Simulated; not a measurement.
**CaO (Fm-3m): V_O, q = +2**

One charge state (+2) of a vacancy in CaO (Fm-3m), run in a cell of 54 host atoms with 1 O taken out.

Calculated with an electronic-structure code; plane-wave PAW DFT, r2SCAN; relaxation and single points of a defect supercell at fixed charge in a uniform background.

**1. Set-up**

The cell holds 53 atoms: 27 Ca and 26 O. Cell: a = 10.173 Å, b = 10.173 Å, c = 10.173 Å, α = 60.0°, β = 60.0°, γ = 60.0°. It derives from CaO (space group Fm-3m). Nearest the centre at fractional (0.500, 0.500, 0.500): Ca46 at 2.40 Å, Ca50 at 2.40 Å, Ca34 at 2.40 Å, Ca28 at 2.40 Å, Ca44 at 2.40 Å, Ca32 at 2.40 Å, O22 at 3.39 Å, O24 at 3.39 Å. The cell carries charge +2.

Screening for the image-charge correction: ε∞ = 3.85, ε0 = 16.67, computed on the host (DFPT, PBEsol, on the r2SCAN cell), and a cell off the functional's own equilibrium shifts the ionic part.

The cell's shortest repeat is 10.2 Å.

**2. Geometry, r2SCAN**

Random displacements of about 0.05 Å break the site symmetry at the start, so that the relaxation can reach a distorted minimum if there is one. Forces are taken at one point at (¼, ¼, ¼). The cell holds 2 electrons fewer than the neutral one, with a uniform background that keeps it neutral on the whole.

qp2.relax/input.yaml

```yaml
crystal:
  lattice:
    - [0.0, 7.19307716, 7.19307716]
    - [7.19307716, 0.0, 7.19307716]
    - [7.19307716, 7.19307716, 0.0]
  atoms:
    - { symbol: Ca, position: [0.0, 0.0, 0.0] }
    - { symbol: O, position: [0.16666667, 0.16666667, 0.16666667] }
    - { symbol: Ca, position: [0.0, 0.0, 0.33333333] }
    - { symbol: O, position: [0.16666667, 0.16666667, 0.5] }
    - { symbol: Ca, position: [0.0, 0.0, 0.66666667] }
    - { symbol: O, position: [0.16666667, 0.16666667, 0.83333333] }
    - { symbol: Ca, position: [0.0, 0.33333333, 0.0] }
    - { symbol: O, position: [0.16666667, 0.5, 0.16666667] }
    - { symbol: Ca, position: [0.0, 0.33333333, 0.33333333] }
    - { symbol: O, position: [0.16666667, 0.5, 0.5] }
    - { symbol: Ca, position: [0.0, 0.33333333, 0.66666667] }
    - { symbol: O, position: [0.16666667, 0.5, 0.83333333] }
    - { symbol: Ca, position: [0.0, 0.66666667, 0.0] }
    - { symbol: O, position: [0.16666667, 0.83333333, 0.16666667] }
    - { symbol: Ca, position: [0.0, 0.66666667, 0.33333333] }
    - { symbol: O, position: [0.16666667, 0.83333333, 0.5] }
    - { symbol: Ca, position: [0.0, 0.66666667, 0.66666667] }
    - { symbol: O, position: [0.16666667, 0.83333333, 0.83333333] }
    - { symbol: Ca, position: [0.33333333, 0.0, 0.0] }
    - { symbol: O, position: [0.5, 0.16666667, 0.16666667] }
    - { symbol: Ca, position: [0.33333333, 0.0, 0.33333333] }
    - { symbol: O, position: [0.5, 0.16666667, 0.5] }
    - { symbol: Ca, position: [0.33333333, 0.0, 0.66666667] }
    - { symbol: O, position: [0.5, 0.16666667, 0.83333333] }
    - { symbol: Ca, position: [0.33333333, 0.33333333, 0.0] }
    - { symbol: O, position: [0.5, 0.5, 0.16666667] }
    - { symbol: Ca, position: [0.33333333, 0.33333333, 0.33333333] }
    - { symbol: Ca, position: [0.33333333, 0.33333333, 0.66666667] }
    - { symbol: O, position: [0.5, 0.5, 0.83333333] }
    - { symbol: Ca, position: [0.33333333, 0.66666667, 0.0] }
    - { symbol: O, position: [0.5, 0.83333333, 0.16666667] }
    - { symbol: Ca, position: [0.33333333, 0.66666667, 0.33333333] }
    - { symbol: O, position: [0.5, 0.83333333, 0.5] }
    - { symbol: Ca, position: [0.33333333, 0.66666667, 0.66666667] }
    - { symbol: O, position: [0.5, 0.83333333, 0.83333333] }
    - { symbol: Ca, position: [0.66666667, 0.0, 0.0] }
    - { symbol: O, position: [0.83333333, 0.16666667, 0.16666667] }
    - { symbol: Ca, position: [0.66666667, 0.0, 0.33333333] }
    - { symbol: O, position: [0.83333333, 0.16666667, 0.5] }
    - { symbol: Ca, position: [0.66666667, 0.0, 0.66666667] }
    - { symbol: O, position: [0.83333333, 0.16666667, 0.83333333] }
    - { symbol: Ca, position: [0.66666667, 0.33333333, 0.0] }
    - { symbol: O, position: [0.83333333, 0.5, 0.16666667] }
    - { symbol: Ca, position: [0.66666667, 0.33333333, 0.33333333] }
    - { symbol: O, position: [0.83333333, 0.5, 0.5] }
    - { symbol: Ca, position: [0.66666667, 0.33333333, 0.66666667] }
    - { symbol: O, position: [0.83333333, 0.5, 0.83333333] }
    - { symbol: Ca, position: [0.66666667, 0.66666667, 0.0] }
    - { symbol: O, position: [0.83333333, 0.83333333, 0.16666667] }
    - { symbol: Ca, position: [0.66666667, 0.66666667, 0.33333333] }
    - { symbol: O, position: [0.83333333, 0.83333333, 0.5] }
    - { symbol: Ca, position: [0.66666667, 0.66666667, 0.66666667] }
    - { symbol: O, position: [0.83333333, 0.83333333, 0.83333333] }
  host:
    repeats: [3, 3, 3]
    atoms:
      - { symbol: Ca, position: [0.0, 0.0, 0.0] }
      - { symbol: O, position: [0.5, 0.5, 0.5] }
total_charge: 2
basis:
  ecutwfc: 500
  xc_grid: 2
hamiltonian:
  xc: r2scan
  pseudopotentials: { kind: paw, paw: { folder: soft_1 } }
kpoints:
  mp_grid: { grid: [1, 1, 1], shift: [0.25, 0.25, 0.25] }
scf:
  occupations: { method: fixed }
  max_iter: 80
output:
  forces: true
  charged_corrections:
    epsilon: 3.85
    static_epsilon: 16.67
    defect_position: [0.5, 0.5, 0.5]
relax:
  f_tol: 0.02
  max_steps: 80
  random_displacement: { amplitude: 0.05, seed: 4573 }
checkpoint:
  write: "../qp2.relax.run"
  compress: false
  write_wavefunctions: true
  write_every: 100000
```

On the command line:

```bash
$ dft run input.yaml --threads 8 --pin off --max-ram 15073MiB --backend cpu --events-out ev --progress --plain --runs-dir out
```

Numbers of over 12 decimals in the logs are rounded to 6 here.

Log:

```text
[... repeated set-up lines and file paths are left out, and long positions are rounded to six places ...]
Engine: dft, aarch64-unknown-linux-gnu
Pseudopotentials: kind: paw
Pseudopotential: Ca, paw, valence charge 10, recommended cutoff 500 eV (meta_gga), soft_1/Ca.paw
Pseudopotential: O, paw, valence charge 6, recommended cutoff 500 eV (meta_gga), soft_1/O.paw
Functional definition: r2SCAN
  parameter k0 = 0.174
  parameter k1 = 0.065
  parameter a1 = 4.9479
  exchange = r2scan_x(k0 = k0, k1 = k1, a1 = a1)
  correlation = r2scan_c
Crystal: 53 atoms, lattice volume = 744.345 Å³
Basis set: ecut = 500 eV, 18883 PW (Γ), exchange–correlation on 150×150×150 points (8 copies of the dense FFT grid, shifted against one another)
Bands: 265, of which v1, the nominal top of the filled ones, is band 212 counted from 1 (211 counted from 0)
Symmetry: 1 space group operations
k-points: 1
Non-local potential: Ca, projectors of the file, l = 0: 3, l = 1: 2, l = 2: 2
Non-local potential: O, projectors of the file, l = 0: 2, l = 1: 2, l = 2: 1
PAW form: soft (Blöchl's): semilocal exchange-correlation on the pseudo side does not see the compensation charge
PAW frozen core: Ca, regenerated for the run's functional (the file was generated under x = pbe(κ = 0.804, μ = 0.219515), c = pbe(β = 0.066725))
PAW frozen core: O, regenerated for the run's functional (the file was generated under x = pbe(κ = 0.804, μ = 0.219515), c = pbe(β = 0.066725))
PAW one-centre angular grid: Ca, 302 points (default); XC on 160 Gauss nodes
PAW one-centre angular grid: O, 302 points (default); XC on 160 Gauss nodes
Initial density: superposition of atomic densities (chi_scale 0.1, normalization cell, long waves kept (reshape's long-wave potential 0.32 eV rms))
Initial wavefunctions: pseudopotential atomic-orbital guess
Functional: x = r2scan, c = r2scan; τ floored in thin density (d = 2e-4 eV/Å³)
SCF iter   1: F=—  HF=-64090.191797 eV  |F-HF|=—  |Δ(HF+E_count)|=         —  Δρ=8.62e-2  dr2=5.01e1  dr2_τ=1.22e0  ethr=3.10e-3  ⟨swp⟩=5.0  Hψ=806  notcnv=0  defer=52
preconditioner: auto → Resta (q_TF=auto, 2.484 Å⁻¹)  ε∞=3.0  [insulator: Δε(μ)=0.598 eV  Ē_g=18.382 eV  n_scr=180 (ndim 8)  ℏωp=26.2 eV  f_vac=0.000  ε∞_Penn≈3.0]
SCF iter   2: F=—  HF=-64084.442923 eV  |F-HF|=—  |Δ(HF+E_count)|=    5.75e0  Δρ=3.79e-2  dr2=1.32e1  dr2_τ=1.57e0  ethr=3.10e-3  ⟨swp⟩=6.0  Hψ=517  notcnv=0  defer=51
SCF iter   3: F=—  HF=-64083.535638 eV  |F-HF|=—  |Δ(HF+E_count)|=   9.07e-1  Δρ=1.86e-2  dr2=2.78e0  dr2_τ=2.08e-1  ethr=3.10e-3  ⟨swp⟩=2.0  Hψ=354  notcnv=0  defer=49
SCF iter   4: F=—  HF=-64084.421162 eV  |F-HF|=—  |Δ(HF+E_count)|=   8.86e-1  Δρ=6.37e-3  dr2=3.16e-1  dr2_τ=1.75e-2  ethr=6.56e-4  ⟨swp⟩=5.0  Hψ=411  notcnv=0  defer=51
SCF iter   5: F=—  HF=-64084.483962 eV  |F-HF|=—  |Δ(HF+E_count)|=   6.28e-2  Δρ=3.61e-3  dr2=8.86e-2  dr2_τ=9.37e-3  ethr=7.45e-5  ⟨swp⟩=5.0  Hψ=410  notcnv=0  defer=51
SCF iter   6: F=—  HF=-64084.469281 eV  |F-HF|=—  |Δ(HF+E_count)|=   1.47e-2  Δρ=5.41e-4  dr2=1.66e-3  dr2_τ=2.22e-4  ethr=2.09e-5  ⟨swp⟩=2.0  Hψ=372  notcnv=0  defer=51
SCF iter   7: F=—  HF=-64084.472663 eV  |F-HF|=—  |Δ(HF+E_count)|=   3.38e-3  Δρ=2.89e-4  dr2=5.70e-4  dr2_τ=5.68e-5  ethr=3.93e-7  ⟨swp⟩=5.0  Hψ=434  notcnv=0  defer=51
SCF iter   8: F=—  HF=-64084.472765 eV  |F-HF|=—  |Δ(HF+E_count)|=   1.03e-4  Δρ=1.64e-4  dr2=1.90e-4  dr2_τ=1.93e-5  ethr=1.34e-7  ⟨swp⟩=2.0  Hψ=452  notcnv=0  defer=51
SCF iter   9: F=—  HF=-64084.472766 eV  |F-HF|=—  |Δ(HF+E_count)|=   7.38e-7  Δρ=4.14e-5  dr2=2.19e-5  dr2_τ=6.03e-7  ethr=4.49e-8  ⟨swp⟩=2.0  Hψ=310  notcnv=0  defer=51
SCF iter  10: F=-64084.472772 eV  HF=-64084.472774 eV  |F-HF|=1.87e-6  |Δ(HF+E_count)|=   8.29e-6  Δρ=2.36e-5  dr2=3.91e-6  dr2_τ=3.31e-7  ethr=2.36e-9  ⟨swp⟩=4.0  Hψ=878  notcnv=0
SCF 1 converged in 10 iterations: F = -64084.472772 eV  dr2 = 3.91e-6
  greatest PAW one-centre occupation: 0.995 electrons in one spin orbital (limit 2), on the Ca atom at site 6 (counted from 0), in its partial waves of l = 0
relax step   1: F+E_penalty+E_count = -64084.47277243 eV  Δ(F+E_penalty+E_count) = +0.000e0 eV  max|allowed force component| = 3.143e0 eV/Å  Δτ_max = 0.0000 Å  (10 SCF iters, dr2 threshold 1.00e-5 eV, accepted)
[... the SCF cycles and remarks between the steps are left out from here to the last step ...]
relax step   2: F+E_penalty+E_count = -64086.82295890 eV  Δ(F+E_penalty+E_count) = -2.350e0 eV  max|allowed force component| = 7.124e-1 eV/Å  Δτ_max = 0.1950 Å  (6 SCF iters, dr2 threshold 1.00e-4 eV, accepted)
relax step   3: F+E_penalty+E_count = -64087.05819200 eV  Δ(F+E_penalty+E_count) = -2.352e-1 eV  max|allowed force component| = 7.185e-2 eV/Å  Δτ_max = 0.0670 Å  (6 SCF iters, dr2 threshold 3.17e-5 eV, accepted)
SCF iter   1: F=—  HF=-64087.055334 eV  |F-HF|=—  |Δ(HF+E_count)|=         —  Δρ=4.05e-4  dr2=1.48e-3  dr2_τ=7.98e-3  ethr=1.88e-6  ⟨swp⟩=5.0  Hψ=687  notcnv=0  defer=50
SCF iter   2: F=—  HF=-64087.058070 eV  |F-HF|=—  |Δ(HF+E_count)|=   2.74e-3  Δρ=1.81e-4  dr2=2.66e-4  dr2_τ=3.09e-5  ethr=3.48e-7  ⟨swp⟩=2.0  Hψ=498  notcnv=0  defer=50
SCF iter   3: F=—  HF=-64087.058014 eV  |F-HF|=—  |Δ(HF+E_count)|=   5.68e-5  Δρ=8.88e-5  dr2=4.65e-5  dr2_τ=8.84e-6  ethr=6.28e-8  ⟨swp⟩=2.0  Hψ=401  notcnv=0  defer=49
SCF iter   4: F=—  HF=-64087.059450 eV  |F-HF|=—  |Δ(HF+E_count)|=   1.44e-3  Δρ=2.71e-5  dr2=3.36e-6  dr2_τ=5.13e-7  ethr=1.10e-8  ⟨swp⟩=2.0  Hψ=320  notcnv=0  defer=49
SCF iter   5: F=—  HF=-64087.059452 eV  |F-HF|=—  |Δ(HF+E_count)|=   1.94e-6  Δρ=7.17e-6  dr2=4.31e-7  dr2_τ=4.58e-8  ethr=7.92e-10  ⟨swp⟩=2.0  Hψ=428  notcnv=0  defer=49
SCF iter   6: F=-64087.059452 eV  HF=-64087.059452 eV  |F-HF|=3.06e-8  |Δ(HF+E_count)|=   8.00e-9  Δρ=3.20e-6  dr2=6.31e-8  dr2_τ=7.42e-9  ethr=2.36e-11  ⟨swp⟩=4.0  Hψ=761  notcnv=0
SCF 4 converged in 6 iterations: F = -64087.059452 eV  dr2 = 6.31e-8
relax step   4: F+E_penalty+E_count = -64087.05945235 eV  Δ(F+E_penalty+E_count) = -1.260e-3 eV  max|allowed force component| = 2.120e-3 eV/Å  Δτ_max = 0.0054 Å  (6 SCF iters, accepted)
NSCF: frozen V_eff on 1 k-points
the band table was solved once a step of the walk had ended and its energy, with any forces and stress, was formed, with the checks that follow a solve (1216 applications of the Hamiltonian). They found nothing against the state; [...]
iter 1 solved again at ethr=1.51e-11 eV; its pass at ethr=3.10e-3 eV (dr2=6.40e-8 eV) is discarded
SCF iter   1: F=—  HF=-64087.059452 eV  |F-HF|=—  |Δ(HF+E_count)|=         —  Δρ=3.20e-6  dr2=6.31e-8  dr2_τ=7.42e-9  ethr=1.51e-11  ⟨swp⟩=1.0  Hψ=736  notcnv=0
SCF iter   2: F=-64087.059452 eV  HF=-64087.059452 eV  |F-HF|=1.19e-9  |Δ(HF+E_count)|=   1.64e-9  Δρ=1.23e-6  dr2=9.65e-9  dr2_τ=2.10e-9  ethr=1.49e-11  ⟨swp⟩=3.0  Hψ=585  notcnv=0
SCF 5 converged in 2 iterations: F = -64087.059452 eV  dr2 = 9.65e-9
NSCF: frozen V_eff on 1 k-points
the band table was solved once a step of the walk had ended and its energy, with any forces and stress, was formed, with the checks that follow a solve (875 applications of the Hamiltonian). They found nothing against the state; [...]
SCF converged after 2 iterations
Free energy (F): -64087.059452 eV
Harris-Foulkes:  -64087.059452 eV  (|F-HF|=1.19e-9)
Internal energy: -64087.059452 eV  (E = F + TS)
E sigma→0 (E₀):  -64087.059452 eV
Fermi energy:    7.327978 eV
--- Per-component energies (eV) ---
  E_band       = -3071.709244
  E_kinetic    = 11329.940993
  E_local      = -24493.236054  (includes V_loc(G=0)·N_el)
  E_nonlocal   = 3759.780595
  E_hartree    = 8240.636833
  E_xc         = -5316.776043
  E_vxc        = -7570.085231  (∫ρ·V_xc dr)
  E_paw        = -27799.502130  (= ΣΔE_a)
  E_vpaw       = -3044.628279  (= ΣTr[D̂ρ^β])
  E_aug_tail   = 0.006903  (compensation charges beyond the density's cutoff)
  E_vtau       = 465.242161  (kinetic-family band-sum trace: ∫τ·v_τ [+ j·A + Jᵃ·Aᵃ] dr)
  E_ewald      = -29801.122112
  E_core_change = -6.788439  (= ΣΔE_core)
  E_smearing   = -0.000000  (= −TS)
  E_closure    = -0.000000  (closes the sum)
  E_deformation_potential = 38.373427  (in the stress; not in F)
  Σ components = -64087.059452   (vs F -64087.059452, Δ=0.00e0)
--- Forces (eV/Å), atoms counted from 1 ---
  atom   1  Ca     0.00047367     0.00051982    -0.00053760
  atom   2  O     -0.00077449    -0.00090912    -0.00127047
  [... 9 atoms left out ...]
  atom  12  O     -0.00042509    -0.00013434    -0.00007667
  [... 3 atoms left out ...]
  atom  16  O     -0.00073805     0.00012855    -0.00099370
  [... 11 atoms left out ...]
  atom  28  Ca    -0.00002150     0.00115849    -0.00107251
  atom  29  O     -0.00073950    -0.00084311    -0.00053546
  [... 1 atom left out ...]
  atom  31  O     -0.00035678     0.00001939    -0.00135497
  atom  32  Ca    -0.00073325    -0.00052561     0.00071432
  [... 1 atom left out ...]
  atom  34  Ca     0.00061958    -0.00015634    -0.00081126
  [... 9 atoms left out ...]
  atom  44  Ca    -0.00151663     0.00003627     0.00045054
  [... 1 atom left out ...]
  atom  46  Ca    -0.00025972    -0.00004944    -0.00053792
  [... 3 atoms left out ...]
  atom  50  Ca    -0.00067435     0.00036199    -0.00068193
  [... 3 atoms left out ...]
  max |Σ_I F_I| component: 2.47e-2 eV/Å
--- Charged-cell corrections in eV (Makov–Payne, q = +2.000 e, ε = 16.670) ---
  F (periodic)     = -64087.059452  (uncorrected; the corrections below are reported, never added to it)
  E_corr1          = +0.550589  (monopole, q²α_M/2εL)
  F Makov-Payne    = -64086.508863  (F + E_corr1; no measured alignment; for a localised charge, not one spread in a band: unchecked)
  no potential alignment in this run, which stands beside a crystal: run the host's input off dft write-host-input, and read the two finished runs by dft place-levels (neither reads a slab, a wire or a sheet, whose cell leaves a vacuum)
--- Band table (eV) ---
  k-point 0: bands = ["-31.7816", "-31.7645", "-31.7622", "-31.7622", [... 257 left out ...] "15.6905", "15.7421", "15.7422", "15.7841"]
--- Relaxed structure (4 steps of the walk, 4 accepted, 0 SCFs on fresh bases) ---
  F+E_penalty+E_count = -64087.05945235 eV   max|allowed force component| = 2.120e-3 eV/Å
  atoms:
    - { symbol: Ca, position: [-0.000152, -0.000376, 5.2927139476978066e-5] }
    - { symbol: O, position: [0.165938, 0.165702, 0.166143] }
    [... 9 atoms left out ...]
    - { symbol: O, position: [0.172213, 0.499649, 0.827702] }
    [... 3 atoms left out ...]
    - { symbol: O, position: [0.172195, 0.827295, 0.500077] }
    [... 11 atoms left out ...]
    - { symbol: Ca, position: [0.320038, 0.319840, 0.679893] }
    - { symbol: O, position: [0.499844, 0.499625, 0.827664] }
    [... 1 atom left out ...]
    - { symbol: O, position: [0.499877, 0.827300, 0.172391] }
    - { symbol: Ca, position: [0.320020, 0.679503, 0.320250] }
    [... 1 atom left out ...]
    - { symbol: Ca, position: [0.320010, 0.679474, 0.679880] }
    [... 9 atoms left out ...]
    - { symbol: Ca, position: [0.679701, 0.319826, 0.320258] }
    [... 1 atom left out ...]
    - { symbol: Ca, position: [0.679698, 0.319781, 0.679887] }
    [... 3 atoms left out ...]
    - { symbol: Ca, position: [0.679690, 0.679485, 0.320192] }
    [... 3 atoms left out ...]
```

Elapsed: 84 s, on 8 threads of Arm Neoverse N1, shared host; peak memory 1.9 GiB.

Relaxation path:

| step | energy less that of the first step (eV) | largest force component (eV/Å) |
| --- | --- | --- |
| 1 | 0.0000 | 3.1426 |
| 2 | -2.3502 | 0.7124 |
| 3 | -2.5854 | 0.0718 |
| 4 | -2.5867 | 0.0021 |

The atoms that moved most (Å, from the sites as typed, ahead of the random displacement, the mean shift of all atoms taken out):

| atom | dx | dy | dz | length |
| --- | --- | --- | --- | --- |
| Ca50 | 0.000 | 0.000 | 0.190 | 0.190 |
| Ca46 | 0.000 | 0.189 | 0.000 | 0.189 |
| Ca34 | 0.189 | 0.000 | 0.000 | 0.189 |
| Ca32 | 0.000 | -0.189 | 0.000 | 0.189 |
| Ca28 | 0.000 | 0.000 | -0.189 | 0.189 |
| Ca44 | -0.189 | 0.000 | 0.000 | 0.189 |
| O22 | 0.041 | 0.000 | 0.042 | 0.059 |
| O26 | 0.042 | 0.042 | 0.000 | 0.059 |

The largest force component ends at 0.0021 eV/Å, within the tolerance of 0.02 eV/Å. The energy fell by 2.59 eV, counted from the randomly displaced start.

Neighbours of the ideal centre at the end:

| atom | distance (Å) |
| --- | --- |
| Ca50 | 2.584 |
| Ca34 | 2.585 |
| Ca46 | 2.587 |
| Ca32 | 2.588 |
| Ca44 | 2.589 |
| Ca28 | 2.590 |
| O33 | 3.328 |
| O45 | 3.330 |
| O29 | 3.330 |
| O31 | 3.331 |
| O16 | 3.332 |
| O43 | 3.332 |
| O12 | 3.334 |
| O26 | 3.334 |
| O39 | 3.334 |
| O24 | 3.335 |

(Continued in part 2 of 2.)

[Logs are printed without paths, hosts, clocks, repeated set-up lines and the standing remarks that a program may print on its own settings, such as how far it seeks lower states.]

[Hosts, paths, dates, database ids (printed as entryN), source tags and the programs' standing remarks are cut or masked in the printed files.]

[A defect's name tells the site on which it was built; relaxed atoms can leave that site.]

[For some hosts the program warned that the k-mesh of the response run may be too coarse for force constants and the static dielectric constant; such warnings are not shown here.]
